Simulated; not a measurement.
# C_i (6-fold void) (+2) in a 128-atom cell of C (Fd-3m), part 2 of 2

Wanted: the geometry of C_i (6-fold void) at charge +2 in C (Fd-3m), and the states that it brings. We take a cell of 128 host atoms with 1 C put in.

Plane-wave PAW DFT, PBEsol; relaxation and single points of a defect supercell at fixed charge in a uniform background.

So far. Step 2 (Relaxing the atoms, PBEsol): Among the bonds that opened: C77–C70 1.54 to 2.19 Å; C77–C78 1.54 to 2.18 Å.

## 3. Single point on the relaxed structure

Level of this step: plane-wave PAW DFT, PBEsol; single point of a charged defect supercell on the structure relaxed with PBEsol; PAW set soft_1.

Defect states can disperse in a cell of this size, so the energy is taken again at a 2×2×2 shifted mesh, on the relaxed structure. This run also reports how far each state near the gap is spread, and the spin density at the nuclei.

The sampling is now a 2×2×2 shifted mesh.

File qp2_M2.point/input.yaml:

```yaml
crystal:
  checkpoint: "../qp2_M2.relax.run"
  host: checkpoint
total_charge: 2
basis:
  ecutwfc: 420
  xc_grid: 2
hamiltonian:
  xc: pbesol
  pseudopotentials: { kind: paw, paw: { folder: soft_1 }, xc_functional: pbe }
kpoints:
  mp_grid: { grid: [2, 2, 2], shift: [0.5, 0.5, 0.5] }
magnetization:
  spin_polarized: true
  initial_magnetization: 2
  spin_locking: { lock_magnetization: hard }
scf:
  occupations: { method: fermi_dirac, width: 0.01 }
  max_iter: 60
output:
  forces: true
  eigenvalues: true
  charged_corrections:
    epsilon: 5.87
    static_epsilon: 5.87
    defect_position: [0.53125, 0.15625, 0.65625]
  eigenstates: { localisation: true }
  populations: true
  efg: {}
checkpoint:
  read: "../qp2_M2.relax.run"
  write: "../qp2_M2.point.run"
  compress: false
  write_wavefunctions: false
  write_every: 100000
```

On the command line:

```bash
$ dft run input.yaml --threads 4 --pin off --max-ram 15073MiB --backend cpu --events-out ev --progress --plain --runs-dir out
```

Numbers of over 12 decimals in the logs are rounded to 6 here.

Log:

```text
[...]
crystal.checkpoint: the structure is that of <dir>, a `relax` run, at its step 13: its result, under pbesol at a charge of 2 e; 129 atoms read, 0 with a starting moment; crystal.structure_sha256 for this input is
[...]
Crystal: 129 atoms, lattice volume = 718.100 Å³
Basis set: ecut = 420 eV, 14163 PW (Γ), exchange–correlation on 144×144×144 points (8 copies of the dense FFT grid, shifted against one another)
Bands: 387, of which v1, the nominal top of the filled ones, is band 257 counted from 1 (256 counted from 0)
Symmetry: 1 space group operations
[...]
k-points: 4 of 8 (time reversal used)
[...]
Stability of the state it starts from, as read at its close in the collinear treatment: not read negative (Ritz values of 1 − χ₀K, real part plus size of imaginary part, from 1.0 to 1.3, by its mixing steps under no symmetry); [...]
Starting moments: Σ|m| = 2 μB on 129 of 129 sites; this step starts from the density that it was given
[...]
iter 1 solved again at ethr=6.54e-6 eV; its pass at ethr=3.10e-3 eV (dr2=3.36e-2 eV) is discarded
[...]
SCF iter   9: F=-31836.769792 eV  HF=-31836.769792 eV  |F-HF|=1.54e-9  |Δ(HF+E_count)|=   5.13e-9  Δρ=5.55e-7 (↑5.55e-7 ↓1.28e-7)  dr2=2.49e-9  dr2_m=5.68e-10  M=2.000 μB ∫|m|=2.037 μB  ethr=1.69e-11  ⟨swp⟩=3.0  Hψ=6290  notcnv=0
SCF 1 converged in 9 iterations: F = -31836.769792 eV  dr2 = 2.49e-9
[...]
SCF converged after 9 iterations
[...]
Magnetization: 2.0000 μB (258.0000 up, 256.0000 down)
Absolute magnetization: 2.0390 μB (∫|ρ↑−ρ↓|, with the PAW one-centre terms)
[...]
Per-site moments (μB) at R_I (Å): [(0.00637743, 0.633044), (0.00554994, 0.633044), (0.00450854, 0.633514), [... 126 left out ...]
Free energy (F): -31836.769792 eV
[...]
Internal energy: -31836.768355 eV  (E = F + TS)
E sigma→0 (E₀):  -31836.769074 eV
Entropy (-TS):   -0.001436 eV (-0.011 meV/atom)
Fermi energy:    13.682865 (↑ 14.410081, ↓ 13.108488) eV
[...]
--- Forces (eV/Å), atoms counted from 1 ---
  atom   1  C     -0.05406348     0.12888713     0.01612077
  atom   2  C      0.03164983    -0.10928004    -0.02102268
  [... 37 atoms left out ...]
  atom  40  C      0.06283680    -0.12327380    -0.00374358
  [... 6 atoms left out ...]
  atom  47  C     -0.05149211     0.05672023     0.02916732
  atom  48  C      0.03683585    -0.09956305    -0.02084193
  [... 21 atoms left out ...]
  atom  70  C     -0.03133513    -0.06751160    -0.18274394
  atom  71  C     -0.06039243     0.07721455     0.00993152
  atom  72  C      0.04062381    -0.10619038    -0.00695773
  [... 4 atoms left out ...]
  atom  77  C      0.06252926     0.26366735    -0.03062416
  atom  78  C      0.08446179     0.08086638    -0.01593500
  atom  79  C     -0.01908590     0.08118894     0.06232962
  [... 49 atoms left out ...]
  atom 129  C      0.08662914    -0.16744753     0.12169741
  max |Σ_I F_I| component: 3.64e-5 eV/Å
--- PAW observables at the nuclei: V_zz in 10²¹ V/m², potentials from the cell's mean, atoms counted from 1 ---
  [... 78 lines on atoms farther from the defect left out ...]
  atom  40  C  V_zz =    +0.386526   η = 0.7436   by run symmetry: allowed
            electrostatic potential = -419.182515 V   contact ρ = 860.014630 e/Å³   contact ρ_s (e/Å³): all electrons +0.016833, valence +0.023281
  [... 12 lines on atoms farther from the defect left out ...]
  atom  47  C  V_zz =    +0.724646   η = 0.1128   by run symmetry: allowed
[...]
atom  48  C  V_zz =    +0.283692   η = 0.9557   by run symmetry: allowed
[...]
atom  70  C  V_zz =    -0.791896   η = 0.3996   by run symmetry: allowed
[...]
atom  71  C  V_zz =    -0.512487   η = 0.3446   by run symmetry: allowed
[...]
atom  72  C  V_zz =    -0.456166   η = 0.9391   by run symmetry: allowed
[...]
atom  77  C  V_zz =    +5.002994   η = 0.6566   by run symmetry: allowed
[...]
atom  78  C  V_zz =    -0.820987   η = 0.4251   by run symmetry: allowed
[...]
atom  79  C  V_zz =    +0.817826   η = 0.5861   by run symmetry: allowed
[...]
atom 129  C  V_zz =    +4.935205   η = 0.6561   by run symmetry: allowed
[...]
--- Charged-cell corrections in eV (Makov–Payne, q = +2.000 e, ε = 5.870) ---
[...]
E_corr1          = +1.582420  (monopole, q²α_M/2εL)
[...]
--- Band table (eV; the first three rows and the last of 8) ---
[...]
[... further k-points left out ...]
--- Löwdin populations: 129 sites ---
  site symbol       q [e]    m [muB]
     0      C      3.9734     0.0097
     1      C      3.9741     0.0085
  [... 37 atoms left out ...]
    39      C      3.9786     0.0069
  [... 6 atoms left out ...]
    46      C      3.9900     0.0084
    47      C      3.9783     0.0075
  [... 21 atoms left out ...]
    69      C      3.9627     0.0125
    70      C      3.9613     0.0342
    71      C      3.9823     0.0091
  [... 4 atoms left out ...]
    76      C      3.8383     0.3671
    77      C      3.9611     0.0130
    78      C      3.9558     0.0079
  [... 49 atoms left out ...]
   128      C      3.8402     0.3779
  spilling = 0.003353 (of n_electrons = 514.000000)
```

The job ended after 4.7 min (4 threads of Arm Neoverse V1, shared host; peak memory 5.6 GiB; 17 min of CPU time).

In the SCF lines HF is the Harris–Foulkes energy and dr2 the Hartree energy of the density residual, in eV; the loop may stop once dr2 is under the threshold and the program's other checks hold. Hψ counts applications of the Hamiltonian.

Under PBEsol at a 2×2×2 shifted mesh the largest force component on this structure is 0.26 eV/Å, so it isn't at rest in these settings.

From eigenstates.tsv, first k-point; energies on the run's zero. The participation number counts the atoms that a state is spread over, of 129; bands count from 0.

| spin | band | energy (eV) | occupation | participation | largest share on | share |
| --- | --- | --- | --- | --- | --- | --- |
| down | 249 | 12.051 | 1.00 | 106.8 | C96 | 0.02 |
| down | 250 | 12.061 | 1.00 | 109.0 | C49 | 0.02 |
| down | 251 | 12.180 | 1.00 | 114.7 | C78 | 0.02 |
| down | 252 | 12.302 | 1.00 | 121.7 | C17 | 0.01 |
| down | 253 | 12.481 | 1.00 | 125.3 | C2 | 0.01 |
| down | 254 | 12.839 | 1.00 | 123.7 | C26 | 0.01 |
| down | 255 | 13.315 | 0.00 | 123.2 | C122 | 0.01 |
| down | 256 | 13.513 | 0.00 | 125.5 | C18 | 0.01 |
| down | 257 | 14.855 | 0.00 | 6.8 | C77 | 0.27 |
| down | 258 | 15.259 | 0.00 | 7.0 | C129 | 0.27 |
| down | 259 | 18.005 | 0.00 | 112.6 | C77 | 0.02 |
| up | 252 | 12.272 | 1.00 | 121.1 | C17 | 0.01 |
| up | 253 | 12.448 | 1.00 | 125.0 | C2 | 0.01 |
| up | 254 | 12.815 | 1.00 | 122.5 | C77 | 0.01 |
| up | 255 | 13.267 | 1.00 | 118.5 | C129 | 0.02 |
| up | 256 | 13.473 | 1.00 | 125.3 | C18 | 0.01 |
| up | 257 | 14.077 | 1.00 | 7.8 | C77 | 0.24 |
| up | 258 | 14.575 | 0.00 | 7.3 | C129 | 0.25 |
| up | 259 | 17.969 | 0.00 | 99.1 | C77 | 0.03 |
| up | 260 | 18.022 | 0.00 | 112.0 | C78 | 0.02 |
| up | 261 | 18.208 | 0.00 | 121.6 | C107 | 0.01 |
| up | 262 | 18.235 | 0.00 | 120.3 | C107 | 0.01 |

Under PBEsol at the first k-point of a 2×2×2 shifted mesh, the highest filled state is spin up, spread over 8 of 129 atoms, and the lowest empty one, 0.76 eV below it, is spin down, spread over 123 of 129 atoms.

Löwdin populations of the atoms near the centre, and their excess over far atoms of the same element, which can also hold differences between inequivalent host sites (the log counts sites from 0):

| atom | distance from the centre (Å) | electrons | excess |
| --- | --- | --- | --- |
| C129 | 0.93 | 3.840 | -0.133 |
| C70 | 1.48 | 3.963 | -0.011 |
| C78 | 1.51 | 3.961 | -0.012 |
| C79 | 1.53 | 3.956 | -0.018 |
| C72 | 1.54 | 3.982 | 0.009 |
| C71 | 1.56 | 3.961 | -0.012 |
| C77 | 2.07 | 3.838 | -0.135 |
| C48 | 2.28 | 3.978 | 0.005 |

The largest moments in the atoms' spheres: C129 0.13, C77 0.12, C45 0.02, C71 0.02, C109 0.02, C83 0.02 μB.

Contact couplings A = (2/3) μ0 ge μB gN μN ρs / (2S h), for each element's most abundant magnetic isotope:

| atom | isotope | distance from the centre (Å) | contact spin density (e/Å³) | A (MHz) |
| --- | --- | --- | --- | --- |
| C109 | 13C | 2.39 | 0.137 | 11.4 |
| C71 | 13C | 1.56 | 0.134 | 11.1 |
| C45 | 13C | 3.52 | 0.133 | 11.1 |
| C83 | 13C | 3.96 | 0.130 | 10.8 |
| C76 | 13C | 3.10 | 0.123 | 10.2 |
| C46 | 13C | 2.51 | 0.114 | 9.5 |
| C70 | 13C | 1.48 | 0.114 | 9.5 |
| C78 | 13C | 1.51 | 0.112 | 9.3 |
| C129 | 13C | 0.93 | 0.107 | 8.9 |
| C77 | 13C | 2.07 | 0.100 | 8.3 |

From the caveats of place-levels on the PBEsol run of this state at a 2×2×2 shifted mesh, each cut to its opening words:

- charge +2 (2 μB): how wide its charge is, is not read beside other atoms or cores, and a band state would take no correction
- charge +2 (2 μB): its moments are held at its close (magnetization.spin_locking), by a field of 0.574 eV a Bohr magneton, and its energy and levels are of the state that this [...]

## 4. Summary of results

```json
{
  "charge": "+2",
  "total moment": "2.00 μB, locked in the input",
  "energy over the lowest state of this charge, uncorrected": "0.78 eV",
  "energy gained in the first finished relaxation of this state as set up": "14.37 eV, from the start as set up",
  "largest displacement from the places given at the start": "0.92 Å",
  "neighbours of C129": "C 1.29, C 1.40, C 1.41, C 2.17, C 2.18, C 2.18, C 2.18, C 2.21, C 2.22 Å",
  "highest filled state at the first k-point": "spin up, spread over 8 of 129 atoms",
  "lowest empty state at the first k-point": "0.76 eV below it, spin down, spread over 123 of 129 atoms"
}
```

At charge +2 the cell relaxes by 14.37 eV from its start (a figure that depends in part on that start) in its first finished relaxation; after the last one (PBEsol) atoms stand up to 0.92 Å from the places given at the start; at the first k-point the highest filled state is spread over 8 of 129 atoms and the lowest empty one lies 0.76 eV below it. place-levels (PBEsol) holds charge +2 at 0 μB (lowest) and 2 μB (0.45 eV over the lowest), and puts (+2/+1) at 0.00 eV (with band filling) above the valence top, with a gap of 4.02 eV. Another run of this charge, with another spin or start, lies 0.78 eV lower under PBEsol at a 2×2×2 shifted mesh, so this is not the ground state. The energy fell by 14.369 eV from the randomly displaced start; against the sites as typed, C129 ends farthest off, by 0.92 Å, once the mean shift is taken out. C129 ends 0.93 Å from where it was put, so the defect's name tells the start alone. Under PBEsol the spin or a carrier reads as spread out; as far as it is, those hyperfine couplings shrink as the cell grows and aren't those of a centre alone. Limits: PBEsol makes the gap too small and tends to spread out bound carriers; force components of up to 0.26 eV/Å remain in a run at the final settings.

[Logs are printed without paths, hosts, clocks, repeated set-up lines and the standing remarks that a program may print on its own settings, such as how far it seeks lower states.]

[Hosts, paths, dates, database ids (printed as entryN), source tags and the programs' standing remarks are cut or masked in the printed files.]

[A defect's name tells the site on which it was built; relaxed atoms can leave that site.]

[For some hosts the program warned that the k-mesh of the response run may be too coarse for force constants and the static dielectric constant; such warnings are not shown here.]
